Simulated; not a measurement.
# TiS2: valence-band photoemission, part 3 of 3

Wanted: projected DOS of TiS2, weighted into photoemission and X-ray emission spectra, at several levels of theory.

DFT, PBE, plane-wave PAW, default files, scalar-relativistic (the session's first sound run).

So far. Step 2 (The base run): The DOS rests on a finite mesh, so a small value at the Fermi level is uncertain. At the Fermi level the DOS is 0.18 states/eV a cell, a small value. Step 3 (With a Hubbard U): At this level the gap is 0.52 eV on the path.

The database entry behind the starting cell is an old determination (1949), so it need not match the best structure at ambient conditions.

**5. Another Hubbard U: Ti 7.2 eV**

This step: DFT, PBE+U, plane-wave PAW, default files, scalar-relativistic.

U isn't known exactly, so another value shows how far the peaks follow it.

input.yaml

```yaml
crystal:
  lattice:
    - [3.412, 0.0, 0.0]
    - [-1.706, 2.9548786777, 0.0]
    - [0.0, 0.0, 5.695]
  atoms:
    - { symbol: Ti, position: [0.0, 0.0, 0.0] }
    - { symbol: S, position: [0.6666666667, 0.3333333333, 0.75] }
    - { symbol: S, position: [0.3333333333, 0.6666666667, 0.25] }
kpoints:
  mp_grid: { grid: [12, 12, 6] }
  band_path:
    path:
      - [[0.0, 0.0, 0.0], [0.5, 0.0, 0.0], [0.333333, 0.333333, 0.0], [0.0, 0.0, 0.0], [0.0, 0.0, 0.5], [0.5, 0.0, 0.5], [0.333333, 0.333333, 0.5], [0.0, 0.0, 0.5]]
      - [[0.5, 0.0, 0.5], [0.5, 0.0, 0.0]]
      - [[0.333333, 0.333333, 0.5], [0.333333, 0.333333, 0.0]]
    npoints: 10
scf:
  occupations: { method: fermi_dirac, width: 0.02 }
  n_extra_bands: 10
hamiltonian:
  xc: pbe
  pseudopotentials: { kind: paw }
  hubbard: [{ species: Ti, l: d, u_eff: 7.2 }]
output:
  forces: true
  stress: true
  dos:
    projected: true
    de: 0.05
    e_range: [-28, 12]
    nscf_kmesh: { grid: [18, 18, 8] }
  fatbands: true
```

On the command line:

```bash
> dft run input.yaml --threads 2 --pin off --max-ram 4096MiB --backend cpu --events-out ev --progress --plain --runs-dir out
```

Numbers of over 12 decimals in the logs are rounded to 6 here.

The program printed:

```text
[...]
Crystal: 3 atoms, lattice volume = 57.417 Å³
Basis set: ecut = 420 eV, 1123 PW (Γ), exchange–correlation on 48×48×80 points (8 copies of the dense FFT grid, shifted against one another)
Bands: 22, of which v1, the nominal top of the filled ones, is band 12 counted from 1 (11 counted from 0)
Symmetry: 12 space group operations
[...]
k-points: 100 of 864
[...]
SCF iter   1: F=—  HF=-4301.608814 eV  |F-HF|=—  |Δ(HF+E_count)|=         —  Δρ=5.81e-2  dr2=2.77e0  ethr=3.10e-3  ⟨swp⟩=5.8  Hψ=11474  notcnv=0  defer=12
[...]
SCF iter  10: F=-4301.530278 eV  HF=-4301.530278 eV  |F-HF|=2.32e-8  |Δ(HF+E_count)|=   1.91e-7  Δρ=6.58e-6  dr2=4.49e-8  ethr=4.17e-10  ⟨swp⟩=10.3  Hψ=11702  notcnv=0
SCF 1 converged in 10 iterations: F = -4301.530278 eV  dr2 = 4.49e-8
[...]
SCF converged after 10 iterations
Free energy (F): -4301.530278 eV
[...]
Internal energy: -4301.530278 eV  (E = F + TS)
E sigma→0 (E₀):  -4301.530278 eV
Fermi energy:    8.835188 eV
[...]
--- Forces (eV/Å), atoms counted from 1 ---
  atom   1  Ti    -0.00000000     0.00000000     0.00000000
  atom   2  S     -0.00000000    -0.00000000    -0.22483555
  atom   3  S      0.00000000     0.00000000     0.22483555
  max |Σ_I F_I| component: 2.63e-31 eV/Å
--- Stress (GPa, compression-positive) ---
       10.353548       0.000000       0.000000
       -0.000000      10.353548       0.000000
        0.000000       0.000000       5.554365
  P = ⅓ Tr σ = 8.7538 GPa (87.538 kbar)
--- Band table (eV; the first three rows and the last of 100) ---
  k-point 0: bands = [... 8 lower, 5.0506, 8.0341, 8.0967, 8.0967, 9.9120, 9.9120, 10.4642, 11.3506, ... 6 higher]
  k-point 1: bands = [... 8 lower, 5.0585, 7.5173, 8.0531, 8.0531, 9.9253, 9.9253, 10.6296, 11.4031, ... 6 higher]
  k-point 2: bands = [... 8 lower, 5.0746, 6.4466, 7.9700, 7.9700, 9.9464, 9.9464, 10.8319, 11.5121, ... 6 higher]
  k-point 99: bands = [... 8 lower, 4.1367, 4.9516, 5.6688, 5.6688, 10.8760, 10.8760, 10.8996, 11.1258, ... 6 higher]
Occupation matrices written to <dir>
```

Elapsed: 17 s, on 2 threads of Intel Xeon Platinum 8488C (Sapphire Rapids), shared host; peak memory 0.59 GiB.

This step gave:

| Quantity | Value |
| --- | --- |
| free energy | -4301.5303 eV |
| Fermi energy | 8.835 eV |
| pressure | 8.754 GPa |
| gap on the k-mesh | 1.493 eV |
| zero of energy | valence-band maximum |
| share of occupied states in no projected shell | 0.0111 of the occupied states in the window |
| gap on the path | 1.493 eV |
| least direct gap on the path | 1.815 eV |
| valence top on path | 0 eV |

Electronic bands along the path, in eV, zero at the valence-band maximum; v1 is the highest filled band, c1 the lowest empty one:

| point | v4 | v3 | v2 | v1 | c1 | c2 | c3 | c4 |
| --- | --- | --- | --- | --- | --- | --- | --- | --- |
| Γ | -3.05 | -0.06 | 0.00 | 0.00 | 1.81 | 1.81 | 2.37 | 3.25 |
| halfway | -2.96 | -2.91 | -1.09 | -0.78 | 1.80 | 2.74 | 2.75 | 3.05 |
| M | -2.91 | -2.73 | -2.73 | -1.72 | 1.55 | 2.54 | 2.92 | 3.45 |
| halfway | -3.06 | -2.83 | -2.63 | -2.35 | 2.11 | 2.20 | 2.79 | 3.28 |
| K | -4.05 | -2.64 | -2.64 | -2.49 | 2.16 | 2.16 | 2.77 | 3.14 |
| halfway | -3.46 | -2.73 | -2.03 | -0.79 | 2.13 | 2.43 | 2.65 | 3.16 |
| Γ | -3.05 | -0.06 | 0.00 | 0.00 | 1.81 | 1.81 | 2.37 | 3.25 |
| halfway | -3.03 | -1.09 | -0.09 | -0.09 | 1.84 | 1.84 | 2.65 | 3.36 |
| A | -3.01 | -2.49 | -0.17 | -0.17 | 1.86 | 1.86 | 2.81 | 3.47 |
| halfway | -2.99 | -2.31 | -1.37 | -1.02 | 1.76 | 2.21 | 2.75 | 2.92 |
| L | -3.06 | -2.86 | -1.41 | -1.34 | 1.49 | 2.30 | 3.06 | 3.54 |
| halfway | -3.14 | -2.91 | -2.36 | -1.75 | 2.06 | 2.32 | 2.98 | 3.27 |
| H | -3.96 | -3.15 | -2.43 | -2.43 | 2.78 | 2.78 | 2.80 | 3.03 |
| halfway | -2.85 | -2.17 | -1.89 | -1.38 | 2.20 | 2.23 | 2.52 | 2.65 |
| A | -3.01 | -2.49 | -0.17 | -0.17 | 1.86 | 1.86 | 2.81 | 3.47 |
| jump to L | -3.06 | -2.86 | -1.41 | -1.34 | 1.49 | 2.30 | 3.06 | 3.54 |
| halfway | -2.99 | -2.93 | -1.86 | -1.56 | 1.53 | 2.43 | 3.03 | 3.58 |
| M | -2.91 | -2.73 | -2.73 | -1.72 | 1.55 | 2.54 | 2.92 | 3.45 |
| jump to H | -3.96 | -3.15 | -2.43 | -2.43 | 2.78 | 2.78 | 2.80 | 3.03 |
| halfway | -4.17 | -2.78 | -2.53 | -2.53 | 2.42 | 2.42 | 2.79 | 3.12 |
| K | -4.05 | -2.64 | -2.64 | -2.49 | 2.16 | 2.16 | 2.77 | 3.14 |

Of the projections kept (Ti s, Ti d, S s, S p, not projected), the largest for each band there; the rest of the weight can lie on other orbitals:

| point | v4 | v3 | v2 | v1 | c1 | c2 | c3 | c4 |
| --- | --- | --- | --- | --- | --- | --- | --- | --- |
| Γ | Ti d 0.55 | S p 0.98 | S p 0.98 | S p 0.98 | Ti d 0.90 | Ti d 0.90 | Ti d 0.86 | Ti d 0.51 |
| M | Ti d 0.51 | S p 0.97 | S p 0.60 | S p 0.97 | Ti d 0.89 | Ti d 0.78 | Ti d 0.59 | Ti d 0.84 |
| K | S p 0.75 | S p 0.76 | S p 0.76 | S p 0.96 | Ti d 0.63 | Ti d 0.63 | Ti d 0.94 | Ti d 0.85 |
| Γ | Ti d 0.55 | S p 0.98 | S p 0.98 | S p 0.98 | Ti d 0.90 | Ti d 0.90 | Ti d 0.86 | Ti d 0.51 |
| A | Ti d 0.57 | S p 0.98 | S p 0.99 | S p 0.99 | Ti d 0.93 | Ti d 0.93 | Ti d 0.81 | S p 0.51 |
| L | S p 0.52 | S p 0.62 | S p 0.96 | S p 0.95 | Ti d 0.91 | Ti d 0.70 | Ti d 0.80 | Ti d 0.80 |

On this path the gap is indirect, 1.49 eV, with the valence top at Γ and the conduction bottom at L. The least direct gap is 1.81 eV.

**6. Other settings: hamiltonian.dispersion = "d3bj"**

This step: DFT, PBE, plane-wave PAW, default files, scalar-relativistic; changed: hamiltonian.dispersion = "d3bj".

Some settings are changed to see whether the read-outs move.

input.yaml, the sections that differ from step 5:

```yaml
kpoints:
  mp_grid: { grid: [12, 12, 6] }
hamiltonian:
  xc: pbe
  pseudopotentials: { kind: paw }
  dispersion: d3bj
output:
  forces: true
  stress: true
  dos:
    projected: true
    de: 0.05
    e_range: [-28, 12]
    nscf_kmesh: { grid: [18, 18, 8] }
# crystal, scf: as in step 5
```

The program printed:

```text
[...]
Crystal: 3 atoms, lattice volume = 57.417 Å³
Basis set: ecut = 420 eV, 1123 PW (Γ), exchange–correlation on 48×48×80 points (8 copies of the dense FFT grid, shifted against one another)
Bands: 22, of which v1, the nominal top of the filled ones, is band 12 counted from 1 (11 counted from 0)
Symmetry: 12 space group operations
[...]
k-points: 100 of 864
[...]
SCF iter   1: F=—  HF=-4308.819084 eV  |F-HF|=—  |Δ(HF+E_count)|=         —  Δρ=3.91e-3  dr2=1.58e-2  ethr=1.77e-3  ⟨swp⟩=5.7  Hψ=11187  notcnv=0  defer=9
[...]
SCF iter   6: F=-4308.817424 eV  HF=-4308.817424 eV  |F-HF|=1.66e-8  |Δ(HF+E_count)|=   1.91e-7  Δρ=7.84e-6  dr2=5.24e-8  ethr=4.17e-10  ⟨swp⟩=7.7  Hψ=10936  notcnv=0
SCF 1 converged in 6 iterations: F = -4308.817424 eV  dr2 = 5.24e-8
[...]
SCF converged after 6 iterations
Free energy (F): -4308.817424 eV
[...]
Internal energy: -4308.816718 eV  (E = F + TS)
E sigma→0 (E₀):  -4308.817071 eV
Entropy (-TS):   -0.000707 eV (-0.236 meV/atom)
Fermi energy:    7.806321 eV
[...]
--- Forces (eV/Å), atoms counted from 1 ---
  atom   1  Ti    -0.00000000     0.00000000     0.00000000
  atom   2  S     -0.00000000    -0.00000000     0.12844926
  atom   3  S     -0.00000000     0.00000000    -0.12844926
  max |Σ_I F_I| component: 3.70e-17 eV/Å
--- Stress (GPa, compression-positive) ---
       -3.201761      -0.000000       0.000000
        0.000000      -3.201761      -0.000000
        0.000000      -0.000000      -2.327881
  P = ⅓ Tr σ = -2.9105 GPa (-29.105 kbar)
--- Band table (eV; the first three rows and the last of 100) ---
  k-point 0: bands = [... 8 lower, 5.0291, 7.7762, 7.8710, 7.8710, 8.2884, 8.2884, 8.7049, 11.2368, ... 6 higher]
  k-point 1: bands = [... 8 lower, 5.0400, 7.1483, 7.8251, 7.8251, 8.2846, 8.2846, 8.9852, 11.3110, ... 6 higher]
  k-point 2: bands = [... 8 lower, 5.0623, 6.0780, 7.7372, 7.7372, 8.2756, 8.2756, 9.2233, 11.4600, ... 6 higher]
  k-point 99: bands = [... 8 lower, 3.9832, 4.7794, 5.6044, 5.6044, 8.9680, 9.2620, 9.2620, 11.4266, ... 6 higher]
```

Run time: 9 s. Hardware: 2 threads; peak memory 0.49 GiB; 15 s of CPU time.

This step gave:

```yaml
free_energy: -4308.8174 eV
energy_at_zero_smearing: -4308.8171 eV
smearing_term_ts: 7.07e-4 eV
fermi_energy: 7.806 eV
pressure: -2.910 GPa
zero_of_energy: Fermi level
share_of_occupied_states_in_no_projected_shell: 0.0092 of the occupied states in the window
dos_at_the_fermi_level: 0.1756 states/eV/cell
```

The DOS has structure finer than the step of the table below, so its rows give means over 1 eV, whole bins alone (the curve runs from -15.2 to 9.18 eV). Peaks (eV: height): total -11.9: 7.46, -2.7: 9.34, 1.6: 7.28, 1.8: 6.77; S 3p -4.3: 3.59, -2.7: 5.75, -1.4: 2.51, 3.2: 1.67; Ti 3d -2.7: 3.35, 0.7: 3.39, 1.6: 6.25, 1.8: 5.61; S 3s -11.9: 6.67; Ti 4s -13.3: 0.248, -4.5: 0.164, 1.9: 0.122, 8.3: 0.444.

* holds the states left over by the projection beside any projected weight of its own. The DOS by E, zero at the Fermi level; means over each step; values in states/eV/cell:

| E (eV) | total | S 3p | Ti 3d | S 3s | Ti 4s | Ti 4p* |
| --- | --- | --- | --- | --- | --- | --- |
| -14 | 0.0642 | 5.6e-4 | 3.0e-5 | 0.0371 | 0.0263 | 7.9e-5 |
| -13 | 0.828 | 0.0212 | 0.00905 | 0.576 | 0.216 | 0.00423 |
| -12 | 3.11 | 0.0499 | 0.222 | 2.73 | 0.0873 | 0.0191 |
| -11 | 0 | 0 | 0 | 0 | 0 | 0 |
| -10 | 0 | 0 | 0 | 0 | 0 | 0 |
| -9 | 0 | 0 | 0 | 0 | 0 | 0 |
| -8 | 0 | 0 | 0 | 0 | 0 | 0 |
| -7 | 0 | 0 | 0 | 0 | 0 | 0 |
| -6 | 0 | 0 | 0 | 0 | 0 | 0 |
| -5 | 1.19 | 0.845 | 0.204 | 0.0247 | 0.0992 | 0.0129 |
| -4 | 2.54 | 1.93 | 0.410 | 0.0694 | 0.0882 | 0.0413 |
| -3 | 3.92 | 2.60 | 1.14 | 0.0678 | 0.0441 | 0.0598 |
| -2 | 2.57 | 2.00 | 0.446 | 0.0630 | 0.0187 | 0.0465 |
| -1 | 1.59 | 1.30 | 0.236 | 0.0191 | 0.00382 | 0.0269 |
| 0 | 0.762 | 0.267 | 0.461 | 0.0107 | 0.00590 | 0.0165 |
| 1 | 2.68 | 0.492 | 2.11 | 0.0160 | 0.0134 | 0.0445 |
| 2 | 2.76 | 0.421 | 2.28 | 0.00853 | 0.0331 | 0.0212 |
| 3 | 2.51 | 0.902 | 1.42 | 0.0721 | 0.00393 | 0.114 |
| 4 | 1.49 | 0.521 | 0.823 | 0.0724 | 0.00861 | 0.0604 |
| 5 | 0 | 0 | 0 | 0 | 0 | 0 |
| 6 | 0.257 | 0.00727 | 0.00402 | 0.00213 | 0.0115 | 0.232 |
| 7 | 1.54 | 0.0776 | 0.0232 | 0.0272 | 0.202 | 1.21 |
| 8 | 2.21 | 0.120 | 0.0311 | 0.0800 | 0.346 | 1.63 |

**7. Other settings**

This step: DFT, RPBE, plane-wave PAW, default files, scalar-relativistic; changed: scf.eigensolver.kind = "davidson", hamiltonian.xc = "rpbe", hamiltonian.dispersion = "d3bjatm".

Some settings are changed to see whether the read-outs move.

input.yaml, as its differences from that of step 6:

```diff
@@ -14,6 +14,7 @@
   n_extra_bands: 10
+  eigensolver: { kind: davidson }
 hamiltonian:
-  xc: pbe
+  xc: rpbe
   pseudopotentials: { kind: paw }
-  dispersion: d3bj
+  dispersion: d3bjatm
 output:
```

The program printed:

```text
[...]
Crystal: 3 atoms, lattice volume = 57.417 Å³
Basis set: ecut = 420 eV, 1123 PW (Γ), exchange–correlation on 48×48×80 points (8 copies of the dense FFT grid, shifted against one another)
Bands: 22, of which v1, the nominal top of the filled ones, is band 12 counted from 1 (11 counted from 0)
Symmetry: 12 space group operations
[...]
k-points: 100 of 864
[...]
SCF iter   1: F=—  HF=-4323.809237 eV  |F-HF|=—  |Δ(HF+E_count)|=         —  Δρ=6.00e-3  dr2=3.73e-2  ethr=1.77e-3  ⟨swp⟩=11.2  Hψ=10888  notcnv=0
[...]
SCF iter   7: F=-4323.806464 eV  HF=-4323.806464 eV  |F-HF|=2.46e-10  |Δ(HF+E_count)|=   8.19e-8  Δρ=2.64e-6  dr2=5.60e-9  ethr=4.18e-10  ⟨swp⟩=3.2  Hψ=4099  notcnv=0  defer=5
SCF 1 converged in 7 iterations: F = -4323.806464 eV  dr2 = 5.60e-9
  Residual-converged pass: ⟨swp⟩=3.0  Hψ=4112  notcnv=0  max |occ|·‖R‖ = 6.4e-6 eV (tolerance 6.7e-6 eV)  dr2=5.69e-9  dr2_onsite=1.73e-10  max |Δocc| = 4.3e-10
[...]
SCF converged after 7 iterations
Free energy (F): -4323.806464 eV
[...]
Internal energy: -4323.805936 eV  (E = F + TS)
E sigma→0 (E₀):  -4323.806200 eV
Entropy (-TS):   -0.000528 eV (-0.176 meV/atom)
Fermi energy:    7.913647 eV
[...]
--- Forces (eV/Å), atoms counted from 1 ---
  atom   1  Ti    -0.00000000     0.00000000     0.00000000
  atom   2  S     -0.00000000    -0.00000000     0.49305606
  atom   3  S     -0.00000000     0.00000000    -0.49305606
  max |Σ_I F_I| component: 3.70e-17 eV/Å
--- Stress (GPa, compression-positive) ---
      -14.624828       0.000000      -0.000000
        0.000000     -14.624828      -0.000000
       -0.000000      -0.000000      -8.303233
  P = ⅓ Tr σ = -12.5176 GPa (-125.176 kbar)
--- Band table (eV; the first three rows and the last of 100) ---
  k-point 0: bands = [... 8 lower, 5.1203, 7.8603, 7.9558, 7.9558, 8.4070, 8.4070, 8.8345, 11.3273, ... 6 higher]
  k-point 1: bands = [... 8 lower, 5.1311, 7.2517, 7.9104, 7.9104, 8.4033, 8.4033, 9.1031, 11.4003, ... 6 higher]
  k-point 2: bands = [... 8 lower, 5.1533, 6.2005, 7.8234, 7.8234, 8.3947, 8.3947, 9.3391, 11.5467, ... 6 higher]
  k-point 99: bands = [... 8 lower, 4.0894, 4.8959, 5.6915, 5.6915, 9.0903, 9.3848, 9.3848, 11.5157, ... 6 higher]
```

Elapsed: 11 s, on 2 threads; peak memory 0.48 GiB; 19 s of CPU time.

This step gave:

```yaml
free_energy: -4323.8065 eV
energy_at_zero_smearing: -4323.8062 eV
smearing_term_ts: 5.28e-4 eV
fermi_energy: 7.914 eV
pressure: -12.52 GPa
dos_at_the_fermi_level: 0.1162 states/eV/cell
```

The DOS has structure finer than the step of the table below, so its rows give means over 1 eV, whole bins alone (the curve runs from -15.2 to 9.18 eV). Peaks (eV: height): total -11.9: 8.27, -2.7: 9.58, 1.6: 8.41, 1.8: 6.61; S 3p -4.3: 3.72, -2.7: 5.82, -1.4: 2.53, 3.2: 1.73; Ti 3d -2.7: 3.52, 0.7: 3.32, 1.6: 7.34, 1.8: 5.48; S 3s -11.9: 7.40; Ti 4s -13.3: 0.248, -4.5: 0.165, 1.9: 0.125, 8.4: 0.438.

* holds the states left over by the projection beside any projected weight of its own. The DOS by E, zero at the Fermi level; means over each step; values in states/eV/cell:

| E (eV) | total | S 3p | Ti 3d | S 3s | Ti 4s | Ti 4p* |
| --- | --- | --- | --- | --- | --- | --- |
| -14 | 0.0693 | 6.2e-4 | 3.5e-5 | 0.0403 | 0.0282 | 8.6e-5 |
| -13 | 0.848 | 0.0217 | 0.00977 | 0.595 | 0.216 | 0.00433 |
| -12 | 3.08 | 0.0486 | 0.222 | 2.71 | 0.0838 | 0.0185 |
| -11 | 0 | 0 | 0 | 0 | 0 | 0 |
| -10 | 0 | 0 | 0 | 0 | 0 | 0 |
| -9 | 0 | 0 | 0 | 0 | 0 | 0 |
| -8 | 0 | 0 | 0 | 0 | 0 | 0 |
| -7 | 0 | 0 | 0 | 0 | 0 | 0 |
| -6 | 0 | 0 | 0 | 0 | 0 | 0 |
| -5 | 1.16 | 0.824 | 0.199 | 0.0243 | 0.0980 | 0.0129 |
| -4 | 2.58 | 1.96 | 0.418 | 0.0709 | 0.0896 | 0.0423 |
| -3 | 3.94 | 2.62 | 1.15 | 0.0676 | 0.0429 | 0.0592 |
| -2 | 2.57 | 2.01 | 0.432 | 0.0620 | 0.0183 | 0.0463 |
| -1 | 1.56 | 1.28 | 0.227 | 0.0184 | 0.00361 | 0.0258 |
| 0 | 0.727 | 0.255 | 0.441 | 0.0101 | 0.00552 | 0.0155 |
| 1 | 2.62 | 0.481 | 2.06 | 0.0158 | 0.0132 | 0.0435 |
| 2 | 2.85 | 0.425 | 2.36 | 0.00841 | 0.0328 | 0.0213 |
| 3 | 2.56 | 0.928 | 1.45 | 0.0723 | 0.00373 | 0.111 |
| 4 | 1.44 | 0.503 | 0.799 | 0.0721 | 0.00839 | 0.0566 |
| 5 | 0 | 0 | 0 | 0 | 0 | 0 |
| 6 | 0.211 | 0.00569 | 0.00289 | 0.00164 | 0.00906 | 0.191 |
| 7 | 1.42 | 0.0702 | 0.0204 | 0.0218 | 0.180 | 1.12 |
| 8 | 2.17 | 0.117 | 0.0294 | 0.0755 | 0.340 | 1.61 |

The two runs compared:

| quantity | this run | base run | difference |
| --- | --- | --- | --- |
| DOS at the Fermi level (states/eV/cell) | 0.1162 | 0.1756 | -0.0594 |

**8. What came out**

| Quantity | Value |
| --- | --- |
| least gap on the mesh and the path | under 0.05 eV or none |
| strongest listed peak within 13 eV of the zero, at 1486.7 eV | 12.1 eV binding, mostly S 3s |
| Ti 3d centre of the filled part | -3.66 eV (2.7 states an atom) |
| PBE (15 s on 2 threads) | no clear gap, highest Al Kα peak within 13 eV at 12.1 eV (S 3s) |
| +U (17 s on 2 threads) | gap 0.52 eV, highest Al Kα peak within 13 eV at 12.3 eV (S 3s) |
| PBEsol (11 s on 2 threads) | no clear gap, highest Al Kα peak within 13 eV at 12.1 eV (S 3s) |
| another hubbard u (17 s on 2 threads) | gap 1.49 eV, highest Al Kα peak within 13 eV at 12.1 eV (S 3s) |
| other settings (9 s on 2 threads) | no clear gap, highest Al Kα peak within 13 eV at 12.1 eV (S 3s) |
| other settings #2 (11 s on 2 threads) | no clear gap, highest Al Kα peak within 13 eV at 12.1 eV (S 3s) |

In words: TiS2 is without a gap at the base level, and its valence spectrum changes with photon energy as the shells' cross sections do. At 1486.7 eV the valence spectrum has its highest listed peaks within 13 eV at 2.8 eV (S 3p) and 12.1 eV (S 3s). The shell named is the one with most of the intensity, cross sections included, not always the one with most states there. In the main run, from 1486.7 eV towards hard X-rays the S 3s share grows by 21 points, as its cross section falls more slowly with photon energy than those of the shells it gains on. With Hubbard U added, the gap goes from 0.00 to 0.52 eV. At 60 eV the area is led by Ti 3d (52 %), at 5414.7 eV by S 3s (86 %), since cross sections fall faster with photon energy for shells of higher angular momentum. These are Kohn–Sham levels; self-energy shifts and satellites are missing. Each run has its own recipe for the spectra (widths, photon energies, in some runs the light), so peak heights and places can differ between runs for that reason too. The run has no spin polarisation and ends without a clear gap; a semilocal functional can close a small gap by letting bands overlap.

[Logs are printed without paths, hosts, clocks, repeated set-up lines and the standing remarks that a program may print on its own settings, such as how far it seeks lower states.]

[Hosts, paths, dates, database ids (printed as entryN), source tags and the programs' standing remarks are cut or masked in the printed files.]

[Maps of the electrostatic potential energy from the program leave out the sawtooth potential of an applied field or a dipole correction, so their vacuum need not be flat; work functions include it.]

[Peak lists hold at most the 14 tallest peaks of each spectrum; further lines can be left out.]
